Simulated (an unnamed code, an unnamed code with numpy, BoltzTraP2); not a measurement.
# CdS (Greenockite): Seebeck coefficient, 300 K against p-type doping, fitted and tested on a withheld row

The database entry behind the starting cell differs from later determinations by our own check (about 0.35 % long), so it need not match the best structure at ambient conditions.

System: CdS (Greenockite), 2 Cd and 2 S in the cell, space group P6_3mc. Cell as run: a = 4.150, b = 4.150, c = 6.737 Å, angles 90.0, 90.0, 120.0°, 4 atoms. From the study “Carriers in CdS (Greenockite)”.

Method: DFT PBEsol, scalar-relativistic, plane waves, PAW (unnamed code). Settings shared by all rows: cutoff 420 eV, Gaussian occupations. Semilocal functionals usually give gaps that are too small, and light masses that are too light along with them. Spin–orbit coupling is left out, which can shift and split bands of the heavier elements.

Boltzmann transport in rigid bands with a constant relaxation time, without phonon drag. Mean of the diagonal.

The table, with one value held back:

```tsv
p-type doping (cm⁻³)	Seebeck coefficient, 300 K (μV/K)
1.000e17	785.8
1.000e18	587.6
3.000e18	?
1.000e19	390.5
3.000e19	298.8
1.000e20	204.7
3.000e20	131.2
1.000e21	68.7
```

Choose a law, fit it, and give the withheld Seebeck coefficient, 300 K (p-type doping = 3.000e18 cm⁻³).

**Law.** For a non-degenerate semiconductor the Seebeck coefficient moves by (k/e) ln 10 = 198 μV/K for each decade of carriers, a straight line in log10 n. Only rows with |S| over 200 μV/K (a picked bound, near the onset of degeneracy) and past any maximum of |S| are used. In symbols, S = c0 + c1 log10 n, with Seebeck coefficient, 300 K in μV/K.

**Fit.** Least squares on 5 rows: the means are 18.6954 for log10 n and 453.48 for the value; the sums about the means are Sxx = 5.76362 and Sxy = -1121.32. So c1 = Sxy/Sxx = -194.552 and c0 = 453.48 − c1 × 18.6954 = 4090.7.

```tsv
p-type doping (cm⁻³)	log10 n	computed	fit	computed − fit
1.000e17	17	785.8	783.32	2.48
1.000e18	18	587.6	588.76	-1.16
1.000e19	19	390.5	394.21	-3.71
3.000e19	19.477	298.8	301.41	-2.61
1.000e20	20	204.7	199.66	5.04
```

The slope is -195 μV/K a decade, 98 % of the non-degenerate 198.

**Prediction.** At p-type doping = 3.000e18 cm⁻³, log10 n = 18.477, so the law predicts 495.96 μV/K. The computed value is 493.2 μV/K, 2.76 below the prediction (0.6 % of it). The row lies between fitted rows, so this is an interpolation. The miss is about equal to the rms residual of the fit, 3.27.

Measured cost of this study's runs, whether or not they are used above (unnamed code, PBEsol, CdS, 4 atoms, cutoff 420 eV), all on 4 threads of Intel Xeon Platinum 8259CL at 2.50GHz (Skylake/Cascade Lake), shared host:

| run | k-mesh | dense mesh | wall time |
| --- | --- | --- | --- |
| SCF | 6×6×4 | – | 8.5 s |
| relaxation of atoms | 9×9×4 | – | 13 s |
| SCF, dense-mesh levels and bands, from a saved state | 9×9×4 | 18×18×10 | 15 s |
| SCF and states at listed k-points, from a saved state | 9×9×4 | – | 7.7 s |

[Launcher and loader lines and one remark on files are left out of these logs.]

[Logs are printed without paths, hosts, clocks, repeated set-up lines and the standing remarks that a program may print on its own settings, such as how far it seeks lower states.]

[Hosts, paths, dates, database ids (printed as entryN), source tags and the programs' standing remarks are cut or masked in the printed files.]
